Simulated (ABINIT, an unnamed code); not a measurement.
# Converging GW for ZrSe2 (P-3m1) in ABINIT

Aim: raise bands and screening cutoff together for ZrSe2 (P-3m1) and follow gap and time.

Main program and level: ABINIT 10.8.3; PBE and many-body steps on it, plane waves.

### Step 1. The structure

The structure is trigonal, space group P-3m1 (No. 164). The conventional cell has a = 3.766 Å, b = 3.766 Å, c = 6.150 Å, α = 90.00°, β = 90.00°, γ = 120.00°. Nearest to Zr lie 6 Se at 2.69 Å. Se has 3 Zr at 2.69 Å nearest. Farther neighbours and most contacts between anions are not listed.

As a file:

```cif
data_structure
_symmetry_space_group_name_H-M 'P 1'
_symmetry_Int_Tables_number 1
_cell_length_a 3.7660
_cell_length_b 3.7660
_cell_length_c 6.1500
_cell_angle_alpha 90.000
_cell_angle_beta 90.000
_cell_angle_gamma 120.000
_cell_volume 75.54
loop_
_atom_site_label
_atom_site_type_symbol
_atom_site_fract_x
_atom_site_fract_y
_atom_site_fract_z
_atom_site_occupancy
Zr1 Zr 0.00000 0.00000 0.00000 1
Se2 Se 0.66667 0.33333 0.74195 1
Se3 Se 0.33333 0.66667 0.25805 1
```

 The runs that relaxed it are not among those shown.

### Step 2. Empty states on the mesh, 3×3×2 mesh, 565 bands

This step: ABINIT 10.8.3; DFT, PBE, plane waves, norm-conserving pseudopotentials.

The sums over transitions need many empty states on a uniform mesh; this step solves for them.

Contents of run.abi:

```
acell 3*1.0 Angstrom
rprim 
  3.765999999623 0.000000000087 0.000000000000
  -1.882999999887 3.261451670282 0.000000000000
  0.000000000000 0.000000000000 6.150000000000
ntypat 2
znucl 40 34
natom 3
typat 1 2 2
xred 
  -0.000000000000 -0.000000000000 0.000000000000
  0.666666666667 0.333333333333 0.741954167904
  0.333333333333 0.666666666667 0.258045832096
pp_dirpath "pseudos"
pseudos "Zr.upf, Se.upf"
ecut 48
ngkpt 3 3 2
nshiftk 1
shiftk 0 0 0
kptopt 1
chksymbreak 0
iscf -2
irdden 1
istwfk *1
nband 565
nbdbuf 50
tolwfr 1e-09
nstep 60
prtvol 0
indata_prefix "in"
outdata_prefix "out"
tmpdata_prefix "tmp"
```

Launch:

```sh
> OMP_NUM_THREADS=1 mpirun -n 8 abinit run.abi > log
```

Numbers of over 12 decimals in the logs are rounded to 6 here.

What it wrote:

```text
.Version 10.8.3 of ABINIT. v10.8.2 released Aug 2026.

 Symmetries : space group P-3 m 1 (#164); Bravais hP (primitive hexag.)
[... echo of the input left out ...]
== DATASET  1 ==================================================================
-   mpi_nproc: 8, omp_nthreads: 1 (-1 if OMP is not activated)
-    --> not optimal distribution: autoparal keyword recommended in input file <--

--- !DatasetInfo
iteration_state: {dtset: 1, }
dimensions: {natom: 3, nkpt: 6, mband: 565, nsppol: 1, nspinor: 1, nspden: 1, mpw: 8104, }
cutoff_energies: {ecut:  48.0, pawecutdg:  -1.0, }
[...]
7.38575    7.39253    7.39253    7.39898    7.39898    7.40326    7.40326    7.40848
   7.40858    7.41793    7.41793    7.44854    7.46588    7.47097    7.47118    7.47290
   7.48603    7.48636    7.53331    7.54034    7.54852
 prteigrs : prtvol=0 or 1, do not print more k-points.

== END DATASET(S) ==============================================================
================================================================================

 -outvars: echo values of variables after computation  --------
            nband         565
             nkpt           6
          spgroup         164
 [... the other variables as echoed above ...]

 Calculation completed.
```

The job ended after 20 min (8 MPI ranks of Arm Neoverse N1, shared host; peak memory 1.2 GiB).

Numbers from this step:

```
gap                                                           : 0.4748 eV
k of the valence top                                          : 0, 0, 0
k of the conduction bottom                                    : 0.3333, 0, 0.5
least direct gap                                              : 1.023 eV
k points computed                                             : 6
lowest point of the top converged band, above the valence top : 186.9281 eV
```

On this mesh the gap is 0.475 eV.

The density comes from a self-consistent run that is not shown.

### Step 3. Screening, 3×3×2 mesh, 90 bands, screening to 95.2 eV

The RPA dielectric matrix is built and inverted for each q.

This step: RPA screening on PBE, plane waves, norm-conserving pseudopotentials.

Edit run.abi of step 2 so:

```diff
@@ -21,10 +21,11 @@
 chksymbreak 0
-iscf -2
-irdden 1
 istwfk *1
-nband 565
-nbdbuf 50
-tolwfr 1e-09
-nstep 60
-prtvol 0
+occopt 1
+irdwfk 1
+optdriver 3
+nband 90
+ecuteps 3.5
+inclvkb 2
+awtr 1
+symchi 1
 indata_prefix "in"
```

What it wrote:

```text
.Version 10.8.3 of ABINIT. v10.8.2 released Aug 2026.

 Symmetries : space group P-3 m 1 (#164); Bravais hP (primitive hexag.)
[... echo of the input left out ...]
== DATASET  1 ==================================================================
-   mpi_nproc: 8, omp_nthreads: 1 (-1 if OMP is not activated)

--- !DatasetInfo
iteration_state: {dtset: 1, }
dimensions: {natom: 3, nkpt: 6, mband: 90, nsppol: 1, nspinor: 1, nspden: 1, mpw: 8104, }
cutoff_energies: {ecut:  48.0, pawecutdg:  -1.0, }
electrons: {nelect:   6.00000000E+01, charge:   0.00000000E+00, occopt:   1.00000000E+00, tsmear:   1.00000000E-02, }

 SCREENING: Calculation of the susceptibility and dielectric matrices

 Based on a program developped by R.W. Godby, V. Olevano, G. Onida, and L. Reining.
 Incorporated in ABINIT by V. Olevano, G.-M. Rignanese, and M. Torrent.
.Using double precision arithmetic ; gwpc =  8

[... cell and pseudopotentials left out ...]
--------------------------------------------------------------------------------

 ==== K-mesh for the wavefunctions ====
 Number of points in the irreducible wedge :     6
[... list of points left out ...]
 Together with 12 symmetry operations and time-reversal symmetry
 yields    18 points in the full Brillouin Zone.

 ==== Q-mesh for the screening function ====
 Number of points in the irreducible wedge :     6
[... list of points left out ...]
 Together with 12 symmetry operations and time-reversal symmetry
 yields    18 points in the full Brillouin Zone.

 setmesh: FFT mesh size selected  =    25x   25x   45
          total number of points  =        28125

 vcoul_init : cutoff-mode = AUXILIARY_FUNCTION
 q-points for optical limit:   1
     1)      0.000010    0.000020    0.000030

- screening: taking advantage of time-reversal symmetry
- Maximum band index for partially occupied states nbvw = 30
- Remaining bands to be divided among processors   nbcw = 60
- Number of bands treated by each node ~7

 Number of electrons calculated from density =   60.0000; Expected =   60.0000
 average of density, n =  0.117703
 r_s =    1.2658
 omega_plasma =   33.0940 [eV]

 calculating chi0 at frequencies [eV] :
  1    0.000000E+00    0.000000E+00
  2    0.000000E+00    3.309404E+01

--------------------------------------------------------------------------------
  q-point number  1        q = ( 0.000000, 0.000000, 0.000000) [r.l.u.]
--------------------------------------------------------------------------------
[... chi0 elements left out ...]
 For q-point:  0.000010 0.000020 0.000030
  dielectric constant =  33.2261
  dielectric constant without local fields =  38.3805

  Average fulfillment of the sum rule on Im[epsilon] for q-point    1 :     33.43  [%]
[... wings left out ...]
  q-point number  2        q = ( 0.333333, 0.000000, 0.000000) [r.l.u.]
--------------------------------------------------------------------------------
[... chi0 elements left out ...]
  Average fulfillment of the sum rule on Im[epsilon] for q-point    2 :     36.27  [%]

 [... 4 further q-points ...]
```

Run time: 41 s. Hardware: 8 MPI ranks; peak memory 1.8 GiB.

Numbers from this step:

| Property | Result |
| --- | --- |
| ε∞ with local fields, on this mesh, along the program's q direction | 33.23 |
| the same without local fields | 38.38 |
| plasma frequency | 33.09 eV |
| plane waves in the screening matrix | 147 |

Local fields lower ε∞ by 13 %. On a Γ-centred mesh this coarse the value itself is usually too large, while a short band sum pulls it down.

### Step 4. 90 bands, 95.2 eV

The self-energy is evaluated for the states that the input lists, and the levels follow from it, in one-shot runs by the linearised quasiparticle equation.

This step: G0W0 on PBE, plane waves, norm-conserving pseudopotentials.

Edit run.abi of step 3 so:

```diff
@@ -24,8 +24,17 @@
 irdwfk 1
-optdriver 3
+optdriver 4
 nband 90
+gwcalctyp 0
+ecutsigx 48
+symsigma 1
+nkptgw 2
+kptgw 
+  0.0000000000 0.0000000000 0.0000000000
+  0.3333333333 0.0000000000 0.5000000000
+bdgw 
+  28 32
+  29 32
 ecuteps 3.5
-inclvkb 2
-awtr 1
-symchi 1
+irdscr 1
+ppmodel 1
 indata_prefix "in"
```

What it wrote:

```text
.Version 10.8.3 of ABINIT. v10.8.2 released Aug 2026.

 Symmetries : space group P-3 m 1 (#164); Bravais hP (primitive hexag.)
[... echo of the input left out ...]
== DATASET  1 ==================================================================
-   mpi_nproc: 8, omp_nthreads: 1 (-1 if OMP is not activated)

--- !DatasetInfo
iteration_state: {dtset: 1, }
dimensions: {natom: 3, nkpt: 6, mband: 90, nsppol: 1, nspinor: 1, nspden: 1, mpw: 8104, }
cutoff_energies: {ecut:  48.0, pawecutdg:  -1.0, }
electrons: {nelect:   6.00000000E+01, charge:   0.00000000E+00, occopt:   1.00000000E+00, tsmear:   1.00000000E-02, }

 SIGMA: Calculation of the GW corrections

 Based on a program developped by R.W. Godby, V. Olevano, G. Onida, and L. Reining.
 Incorporated in ABINIT by V. Olevano, G.-M. Rignanese, and M. Torrent.
.Using double precision arithmetic ; gwpc =  8

[... cell and pseudopotentials left out ...]
--------------------------------------------------------------------------------

 ==== K-mesh for the wavefunctions ====
 Number of points in the irreducible wedge :     6
[... list of points left out ...]
 Together with 12 symmetry operations and time-reversal symmetry
 yields    18 points in the full Brillouin Zone.

 ==== Q-mesh for screening function ====
 Number of points in the irreducible wedge :     6
[... list of points left out ...]
 Together with 12 symmetry operations and time-reversal symmetry
 yields    18 points in the full Brillouin Zone.

 vcoul_init : cutoff-mode = AUXILIARY_FUNCTION
 q-points for optical limit:   1
     1)      0.000010    0.000020    0.000030
 setmesh: FFT mesh size selected  =    40x   40x   75
          total number of points  =       120000

 Number of electrons calculated from density =   60.0000; Expected =   60.0000
 average of density, n =  0.117703
 r_s =    1.2658
 omega_plasma =   33.0940 [eV]

 === KS Band Gaps ===
  >>>> For spin  1
   Minimum direct gap =   1.0233 [eV], located at k-point      :   0.0000  0.0000  0.0000
   Fundamental gap    =   0.4749 [eV], Top of valence bands at :   0.0000  0.0000  0.0000
                                       Bottom of conduction at :   0.3333  0.0000  0.5000
 SIGMA fundamental parameters:
 PLASMON POLE MODEL  1
 number of plane-waves for SigmaX                 8101
 number of plane-waves for SigmaC and W            147
 number of plane-waves for wavefunctions          8101
 number of bands                                    90
 number of independent spin polarizations            1
 number of spinorial components                      1
 number of k-points in IBZ                           6
 number of q-points in IBZ                           6
 number of symmetry operations                      12
 number of k-points in BZ                           18
 number of q-points in BZ                           18
 number of frequencies for dSigma/dE                 9
 frequency step for dSigma/dE [eV]                0.25
 number of omega for Sigma on real axis              0
 max omega for Sigma on real axis  [eV]           0.00
 zcut for avoiding poles [eV]                     0.10

 EPSILON^-1 parameters (SCR file):
 dimension of the eps^-1 matrix on file            147
 dimension of the eps^-1 matrix used               147
 number of plane-waves for wavefunctions          8101
 number of bands                                    90
 number of q-points in IBZ                           6
 number of frequencies                               2
 number of real frequencies                          1
 number of imag frequencies                          1

 matrix elements of self-energy operator (all in [eV])

 Perturbative Calculation

--- !SelfEnergy_ee
iteration_state: {dtset: 1, }
kpoint     : [   0.000,    0.000,    0.000, ]
spin       : 1
KS_gap     :    1.023
QP_gap     :    1.708
Delta_QP_KS:    0.685
data: !SigmaeeData |
     Band     E0 <VxcDFT>   SigX SigC(E0)      Z dSigC/dE  Sig(E)    E-E0       E
       28   6.240 -14.863 -16.832   2.190   0.795  -0.259 -14.688   0.175   6.415
       29   6.240 -14.863 -16.832   2.190   0.795  -0.259 -14.688   0.175   6.415
       30   6.273 -14.739 -16.460   2.007   0.795  -0.258 -14.512   0.227   6.500
       31   7.296 -13.994  -8.255  -4.581   0.788  -0.269 -13.081   0.912   8.208
       32   7.296 -13.994  -8.255  -4.581   0.788  -0.269 -13.081   0.912   8.208

--- !SelfEnergy_ee
iteration_state: {dtset: 1, }
kpoint     : [   0.333,    0.000,    0.500, ]
spin       : 1
KS_gap     :    1.573
QP_gap     :    2.223
Delta_QP_KS:    0.650
data: !SigmaeeData |
     Band     E0 <VxcDFT>   SigX SigC(E0)      Z dSigC/dE  Sig(E)    E-E0       E
       29   5.056 -13.810 -15.995   2.260   0.791  -0.263 -13.750   0.059   5.116
       30   5.174 -14.126 -16.237   2.198   0.792  -0.263 -14.057   0.069   5.243
       31   6.748 -13.119  -8.209  -4.004   0.794  -0.260 -12.400   0.719   7.466
       32   8.670 -14.961  -8.756  -4.900   0.777  -0.287 -13.947   1.014   9.684

== END DATASET(S) ==============================================================
================================================================================

 -outvars: echo values of variables after computation  --------
           etotal      0.0000000000E+00
            nband          90
             nkpt           6
          spgroup         164
 [... the other variables as echoed above ...]

 Calculation completed.
```

Run time: 10 s. Hardware: 8 MPI ranks; peak memory 1.4 GiB.

This step gave:

```
G0W0 gap on the points computed              : 0.9660 eV
starting gap on the mesh                     : 0.4748 eV
k of the valence top                         : 0, 0, 0
k of the conduction bottom                   : 0.3333, 0, 0.5
Z at the valence top                         : 0.795
Z at the conduction bottom                   : 0.794
least direct G0W0 gap on the computed points : 1.708 eV
```

The gap on the mesh goes from 0.47 eV to 0.97 eV, a correction of +0.49 eV.

### Step 5. Screening, 3×3×2 mesh, 227 bands, screening to 176.9 eV

This step: RPA screening on PBE, plane waves, norm-conserving pseudopotentials.

Edit run.abi of step 4 so:

```diff
@@ -24,17 +24,8 @@
 irdwfk 1
-optdriver 4
-nband 90
-gwcalctyp 0
-ecutsigx 48
-symsigma 1
-nkptgw 2
-kptgw 
-  0.0000000000 0.0000000000 0.0000000000
-  0.3333333333 0.0000000000 0.5000000000
-bdgw 
-  28 32
-  29 32
-ecuteps 3.5
-irdscr 1
-ppmodel 1
+optdriver 3
+nband 227
+ecuteps 6.5
+inclvkb 2
+awtr 1
+symchi 1
 indata_prefix "in"
```

What it wrote:

```text
.Version 10.8.3 of ABINIT. v10.8.2 released Aug 2026.

 Symmetries : space group P-3 m 1 (#164); Bravais hP (primitive hexag.)
[... echo of the input left out ...]
== DATASET  1 ==================================================================
-   mpi_nproc: 8, omp_nthreads: 1 (-1 if OMP is not activated)

--- !DatasetInfo
iteration_state: {dtset: 1, }
dimensions: {natom: 3, nkpt: 6, mband: 227, nsppol: 1, nspinor: 1, nspden: 1, mpw: 8104, }
cutoff_energies: {ecut:  48.0, pawecutdg:  -1.0, }
electrons: {nelect:   6.00000000E+01, charge:   0.00000000E+00, occopt:   1.00000000E+00, tsmear:   1.00000000E-02, }

 SCREENING: Calculation of the susceptibility and dielectric matrices

 Based on a program developped by R.W. Godby, V. Olevano, G. Onida, and L. Reining.
 Incorporated in ABINIT by V. Olevano, G.-M. Rignanese, and M. Torrent.
.Using double precision arithmetic ; gwpc =  8

[... cell and pseudopotentials left out ...]
--------------------------------------------------------------------------------

 ==== K-mesh for the wavefunctions ====
 Number of points in the irreducible wedge :     6
[... list of points left out ...]
 Together with 12 symmetry operations and time-reversal symmetry
 yields    18 points in the full Brillouin Zone.

 ==== Q-mesh for the screening function ====
 Number of points in the irreducible wedge :     6
[... list of points left out ...]
 Together with 12 symmetry operations and time-reversal symmetry
 yields    18 points in the full Brillouin Zone.

 setmesh: FFT mesh size selected  =    27x   27x   50
          total number of points  =        36450

 vcoul_init : cutoff-mode = AUXILIARY_FUNCTION
 q-points for optical limit:   1
     1)      0.000010    0.000020    0.000030

- screening: taking advantage of time-reversal symmetry
- Maximum band index for partially occupied states nbvw = 30
- Remaining bands to be divided among processors   nbcw = 197
- Number of bands treated by each node ~24

 Number of electrons calculated from density =   60.0000; Expected =   60.0000
 average of density, n =  0.117703
 r_s =    1.2658
 omega_plasma =   33.0940 [eV]

 calculating chi0 at frequencies [eV] :
  1    0.000000E+00    0.000000E+00
  2    0.000000E+00    3.309404E+01

--------------------------------------------------------------------------------
  q-point number  1        q = ( 0.000000, 0.000000, 0.000000) [r.l.u.]
--------------------------------------------------------------------------------
[... chi0 elements left out ...]
 For q-point:  0.000010 0.000020 0.000030
  dielectric constant =  33.2266
  dielectric constant without local fields =  38.3943

  Average fulfillment of the sum rule on Im[epsilon] for q-point    1 :     50.90  [%]
[... wings left out ...]
  q-point number  2        q = ( 0.333333, 0.000000, 0.000000) [r.l.u.]
--------------------------------------------------------------------------------
[... chi0 elements left out ...]
  Average fulfillment of the sum rule on Im[epsilon] for q-point    2 :     52.92  [%]

 [... 4 further q-points ...]
```

It took 3 min on 8 MPI ranks; peak memory 2.6 GiB.

Numbers from this step:

| Quantity | Value |
| --- | --- |
| ε∞ with local fields, on this mesh, along the program's q direction | 33.23 |
| the same without local fields | 38.39 |
| plasma frequency | 33.09 eV |
| plane waves in the screening matrix | 391 |

[end of part 1 of 2]

[Paths, hosts, dates, memory and timing lines, banners, echoed tables and standing remarks are left out of the program output.]

[Logs are printed without paths, hosts, clocks, repeated set-up lines and the standing remarks that a program may print on its own settings, such as how far it seeks lower states.]

[Runs of the session that timed out or met a known fault of the program may be left out.]

[Hosts, paths, dates, database ids (printed as entryN), source tags and the programs' standing remarks are cut or masked in the printed files.]

[G0W0 gaps are taken among the corrected bands and points alone; a level outside them can change the order at an edge.]

[Where the unnamed code stands beside ABINIT at settings called matched, ABINIT's density can come from a denser mesh and the files from another edition; pairs whose starting gaps differed by over 0.03 eV were left out, so agreement reads better than it is.]
